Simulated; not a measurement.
# Formation energy and levels of the antisite Si_Sc in Sc2Si2O7 (C2/m)

Wanted: the transition levels of a antisite in Sc2Si2O7 (C2/m), from a cell of 88 host atoms with 1 Sc taken out and 1 Si put in.

Program: an electronic-structure code. Level of theory: place-levels on PBEsol runs: charge-transition levels and formation energies with image-charge correction and potential alignment at the atomic sites. Results are calculated unless marked as measured.

This is a report of a sequence of runs, with most program output left out.

### Step 1. Starting point

The cell holds 88 atoms: 15 Sc, 17 Si and 56 O. Cell: a = 10.679 Å, b = 10.679 Å, c = 9.390 Å, α = 97.6°, β = 97.6°, γ = 105.3°. It derives from Sc2Si2O7 (space group C2/m). Nearest the centre at fractional (0.655, 0.345, 0.500): Si56 at 0.00 Å, O5 at 2.07 Å, O83 at 2.07 Å, O65 at 2.09 Å, O55 at 2.09 Å, O62 at 2.17 Å, O52 at 2.17 Å, Sc57 at 3.23 Å.

Screening for the image-charge correction: ε∞ = principal values (3.42, 3.63, 3.74), ε0 = principal values (9.15, 10.01, 12.25), computed on the host (DFPT, PBEsol).

The cell's shortest repeat is 9.4 Å.

### Step 2. Charge states

Levels follow from differences of total energies between charge states, each relaxed by itself.

Random displacements of about 0.05 Å break the site symmetry at the start, so that the relaxation can reach a distorted minimum if there is one. Forces are taken at the zone centre alone. The cell holds 1 electron fewer than the neutral one, with a uniform background that keeps it neutral on the whole.

One of the inputs; charge, spin and start change from state to state.

Contents of qp1.relax/input.yaml:

```yaml
crystal:
  lattice:
    - [3.23970323, -4.24461095, -0.00073811]
    - [3.23970323, 4.24461095, -0.00073811]
    - [-1.02847496, 0.0, 4.58114321]
  atoms:
    - { symbol: Sc, position: [0.30955155, 0.69044845, 0.0] }
    - { symbol: Sc, position: [0.69044845, 0.30955155, 0.0] }
    - { symbol: Si, position: [0.22609823, 0.22609823, 0.40727972] }
    - { symbol: Si, position: [0.77390177, 0.77390177, 0.59272028] }
    - { symbol: O, position: [0.92239683, 0.60475754, 0.78813992] }
    - { symbol: O, position: [0.39524246, 0.07760317, 0.21186008] }
    - { symbol: O, position: [0.07760317, 0.39524246, 0.21186008] }
    - { symbol: O, position: [0.60475754, 0.92239683, 0.78813992] }
    - { symbol: O, position: [0.0, 0.0, 0.5] }
    - { symbol: O, position: [0.60309076, 0.60309076, 0.27857104] }
    - { symbol: O, position: [0.39690924, 0.39690924, 0.72142896] }
  supercell: [2, 2, 2]
  defects: [{ substitution: { at: 55, symbol: Si } }]
total_charge: 1
basis:
  ecutwfc: 420
  xc_grid: 2
hamiltonian:
  xc: pbesol
kpoints:
  mp_grid: { grid: [1, 1, 1] }
scf:
  occupations: { method: fixed }
  max_iter: 100
output:
  forces: true
  charged_corrections:
    epsilon: [[3.73, 0.0, 0.05], [0.0, 3.63, 0.0], [0.05, 0.0, 3.43]]
    static_epsilon: [[12.14, 0.0, -0.56], [0.0, 10.01, 0.0], [-0.56, 0.0, 9.26]]
relax:
  f_tol: 0.02
  max_steps: 80
  random_displacement: { amplitude: 0.05, seed: 3772 }
checkpoint:
  write: "../qp1.relax.run"
  compress: false
  write_wavefunctions: true
  write_every: 100000
```

On the command line:

```sh
$ dft run input.yaml --threads 4 --pin off --max-ram 6594MiB --backend cpu --events-out ev --progress --plain --runs-dir out
```

Defect states can disperse in a cell of this size, so the energy is taken again at a 2×2×2 shifted mesh, on the relaxed structure.

The run of this state that the levels use, under PBEsol:

Contents of qp1.point/input.yaml:

```yaml
crystal:
  checkpoint: "../qp1.relax.run"
  host: checkpoint
total_charge: 1
basis:
  ecutwfc: 420
  xc_grid: 2
hamiltonian:
  xc: pbesol
kpoints:
  mp_grid: { grid: [2, 2, 2], shift: [0.5, 0.5, 0.5] }
scf:
  occupations: { method: fermi_dirac, width: 0.01 }
  max_iter: 100
output:
  forces: true
  eigenvalues: true
  charged_corrections:
    epsilon: [[3.73, 0.0, 0.05], [0.0, 3.63, 0.0], [0.05, 0.0, 3.43]]
    static_epsilon: [[12.14, 0.0, -0.56], [0.0, 10.01, 0.0], [-0.56, 0.0, 9.26]]
    defect_position: [0.654838, 0.345162, 0.5]
  eigenstates: { localisation: true }
  populations: true
  band_densities: [{ bands: [v1, v1] }, { bands: [c1, c1] }]
  write_density: true
  write_potential: true
  volumetric_format: npy
checkpoint:
  read: "../qp1.relax.run"
  write: "../qp1.point.run"
  compress: false
  write_wavefunctions: false
  write_every: 100000
```

Relaxations under PBEsol at the zone centre alone; times on 4 threads of Arm Neoverse V2, shared host:

| charge | moment (μB) | occupations | outcome | steps | largest displacement against the far atoms (Å) | time |
| --- | --- | --- | --- | --- | --- | --- |
| 0 | 1 | fixed | converged | 10 | 0.50 | 2.4 min |
| +1 | 0 | fixed | converged | 8 | 0.45 | 56 s |

Single points under PBEsol at a 2×2×2 shifted mesh; times on 4 threads of Arm Neoverse V2, shared host:

| charge | moment (μB) | occupations | outcome | time |
| --- | --- | --- | --- | --- |
| 0 | 1 | fermi-dirac | converged | 4.5 min |
| +1 | 0 | fermi-dirac | converged | 1.8 min |

Distances (Å) from Si56 to the nearest atoms after relaxation with PBEsol:

| charge | moment (μB) | 1. | 2. | 3. | 4. | 5. | 6. |
| --- | --- | --- | --- | --- | --- | --- | --- |
| 0 | 1 | O 1.75 | O 1.75 | O 1.87 | O 1.97 | O 2.54 | O 2.90 |
| +1 | 0 | O 1.80 | O 1.80 | O 1.86 | O 1.87 | O 1.88 | O 1.88 |

### Step 3. Levels against the band edges, PBEsol

A charged cell interacts with its images and the background, and its potential has another zero than the host's. place-levels removes the first by a point-charge model, screened by the static dielectric constant since the ions have relaxed around the charge, and the second by comparing potentials at atoms far from the defect.

The host is a run of the defect-free crystal in the same cutoffs, grids and k-points, so that basis and sampling errors cancel in part in the differences. The host is run in a cell of 11 atoms on a matching mesh. Its band edges are searched through the zone by a band path, so the gap is smaller than, or equal to, that on the mesh. Chemical potentials are energies per atom of Sc (hcp) and Si (diamond), run with the same functional and cutoff.

Contents of levels.point.yaml:

```yaml
host:
  run: host.point.run
states: [q0_M1.point.run, qp1.point.run]
geometry_from:
  q0_M1.point.run: q0_M1.relax.run
  qp1.point.run: qp1.relax.run
  host.point.run: host.relax.run
chemical_potentials:
  Sc:
    energy: -2111.368618
    dataset: <sha256 of the dataset>
  Si:
    energy: -621.491642
    dataset: "<sha256 of the dataset>"
```

On the command line:

```sh
$ dft place-levels levels.point.yaml -- --threads 4 --pin off --max-ram 6594MiB
```

It took 0.15 s on 4 threads of Arm Neoverse V2, shared host.

Under PBEsol the gap is 4.43 eV, (+1/0) 4.39 eV.

Levels between the charges placed, in eV above the valence top:

|  | gap (eV) | (+1/0) |
| --- | --- | --- |
| PBEsol | 4.43 | 4.39 |

Corrections by state:

| charge | moment (μB) | image terms and alignment (eV) | band filling (eV) | ε used | over the lowest of its charge, as the program ranks them, band filling apart (eV) |
| --- | --- | --- | --- | --- | --- |
| +1 | 0.0 | 0.038 | - | principal values (9.15, 10.01, 12.25) | 0.000 |
| 0 | 1.0 | 0.000 | - | - | 0.000 |

From the program's caveats on the states, each cut to its opening words:

- charge +1: how wide its charge is, is not read beside other atoms or cores, and a band state would take no correction
- charge +1: its displacements don't fall off away from the defect: farther atoms stand 0.081 Å off the host's places
- charge 0 (1 μB): its displacements don't fall off away from the defect: farther atoms stand 0.051 Å off the host's places

Chemical potentials of the elements' reference phases, run alike. Formation energies (elemental references), with the Fermi level at the valence top and at the conduction bottom (gap 4.43 eV):

| charge | at valence top (eV) | at conduction bottom (eV) | correction included (eV) |
| --- | --- | --- | --- |
| +1 | 1.80 | 6.22 | 0.04 |
| 0 | 6.18 | 6.18 | 0.00 |

(Fermi level (eV), lowest formation energy (eV)): (0.00, 1.80), (0.40, 2.20), (0.80, 2.60), (1.21, 3.00), (1.61, 3.40), (2.01, 3.81), (2.42, 4.21), (2.82, 4.61), (3.22, 5.02), (3.62, 5.42), (4.02, 5.82), (4.43, 6.18)

### Step 4. The same at the relaxations' own k-points

The relaxations' own energies give the levels at their sampling, for comparison.

levels.relax_mesh.yaml is levels.point.yaml with these lines changed:

```diff
-  run: host.point.run
-states: [q0_M1.point.run, qp1.point.run]
-geometry_from:
-  q0_M1.point.run: q0_M1.relax.run
-  qp1.point.run: qp1.relax.run
-  host.point.run: host.relax.run
+  run: host.relax.run
+states: [q0_M1.relax.run, qp1.relax.run]
```

On the command line:

```sh
$ dft place-levels levels.relax_mesh.yaml -- --threads 4 --pin off --max-ram 6594MiB
```

Wall time 0.08 s (4 threads of Arm Neoverse V2, shared host).

Levels between neighbouring charges, in eV above the valence top:

|  | gap (eV) | (+1/0) |
| --- | --- | --- |
| the zone centre alone | 4.42 | 4.36 |
| a 2×2×2 shifted mesh | 4.43 | 4.39 |

Going from the zone centre alone to a 2×2×2 shifted mesh moves the levels that carry no band-filling term by up to 0.03 eV and formation energies against the elements by up to 0.03 eV.

### Step 5. place-levels, LDA

LDA on the same structure is run to see how far the result rests on the functional, though not on the errors that semilocal functionals share; the sampling changes too, to the zone centre alone, so differences hold both changes.

qp1.lda/input.yaml, as its differences from qp1.point/input.yaml of step 2:

```diff
@@ -8,5 +8,5 @@
 hamiltonian:
-  xc: pbesol
+  xc: lda
 kpoints:
-  mp_grid: { grid: [2, 2, 2], shift: [0.5, 0.5, 0.5] }
+  mp_grid: { grid: [1, 1, 1] }
 scf:
@@ -27,5 +27,5 @@
   volumetric_format: npy
+  elf: true
 checkpoint:
-  read: "../qp1.relax.run"
-  write: "../qp1.point.run"
+  write: "../qp1.lda.run"
   compress: false
```

Elapsed: 14 s, on 4 threads; peak memory 1.3 GiB; 51 s of CPU time.

Contents of levels.lda.yaml:

```yaml
host:
  run: host.lda.run
states: [q0_M1.lda.run, qp1.lda.run]
geometry_from:
  q0_M1.lda.run: q0_M1.relax.run
  qp1.lda.run: qp1.relax.run
  host.lda.run: host.relax.run
chemical_potentials:
  Sc:
    energy: -2089.014306
    dataset: <sha256 of the dataset>
  Si:
    energy: -608.647425
    dataset: "<sha256 of the dataset>"
```

On the command line:

```sh
$ dft place-levels levels.lda.yaml -- --threads 4 --pin off --max-ram 6594MiB
```

Run time: 0.14 s. Hardware: 4 threads.

Under LDA the gap is 4.34 eV, (+1/0) 4.23 eV.

### Step 6. A changed set-up

In this try the input is made faulty on purpose, to show what that does.

Another version of the file is tried.

levels.try1.yaml is levels.point.yaml with these lines changed:

```diff
-  Sc:
-    energy: -2111.368618
-    dataset: <sha256 of the dataset>
-  Si:
-    energy: -621.491642
-    dataset: "<sha256 of the dataset>"
+  Sc: -2111.368618
+  Si: -621.491642
```

On the command line:

```sh
$ dft place-levels levels.try1.yaml -- --threads 4 --pin off --max-ram 6594MiB
```

Run time: 0.01 s. Hardware: 4 threads of Arm Neoverse V2, shared host.

The change: chemical potentials as bare numbers.

The command refused this file.

### Step 7. The ladder

Levels between neighbouring charges, in eV above each run's own valence top:

|  | gap (eV) | (+1/0) | CPU time a state at this stage (restarts are quicker than cold starts) |
| --- | --- | --- | --- |
| PBEsol, 2×2×2 shifted mesh | 4.43 | 4.39 | 13 min |
| LDA on PBEsol structures, zone centre alone | 4.34 | 4.23 | 1.8 min |

### Step 8. What came out

| Property | Result |
| --- | --- |
| gap of the host | 4.43 eV (PBEsol) |
| level (plus 1/0) | 4.39 eV above the valence top |
| lowest of the charges placed, just above the valence top (0.02 eV) | +1 |
| lowest of the charges placed, just below the conduction bottom (0.02 eV) | 0 |
| lowest formation energy at mid-gap of the charges run, elemental references | 4.01 eV |

In words: Of the charges placed (0 and +1), the lowest changes at 4.39 eV (+1/0) above the valence top, in a gap of 4.43 eV. (+1/0) lies nearer to a band edge than the share of the finite-size correction in it (0.04 eV), and that correction holds for a localised charge alone. (+1/0) lies 0.04 eV from a band edge, less than the doubt on such levels. Charges above +1 and below 0 were not placed, so these runs say nothing of levels that involve them. States placed: +1 at 0 μB; 0 at 1 μB. Other spin states or structures, where not listed, weren't placed. Going from the zone centre alone to a 2×2×2 shifted mesh moves the levels that carry no band-filling term by up to 0.03 eV and formation energies against the elements by up to 0.03 eV. Keep in mind: PBEsol makes the gap too small and tends to spread out bound carriers; where a gas molecule sets a chemical potential or the host's formation energy, its binding is uncorrected.

[Logs are printed without paths, hosts, clocks, repeated set-up lines and the standing remarks that a program may print on its own settings, such as how far it seeks lower states.]

[Hosts, paths, dates, database ids (printed as entryN), source tags and the programs' standing remarks are cut or masked in the printed files.]

[Where a table of states has a column of steps, it counts the stored structures, which are thinned; the runs took as many ionic steps or more.]

[A defect's name tells the site on which it was built; relaxed atoms can leave that site.]

[For some hosts the program warned that the k-mesh of the response run may be too coarse for force constants and the static dielectric constant; such warnings are not shown here.]
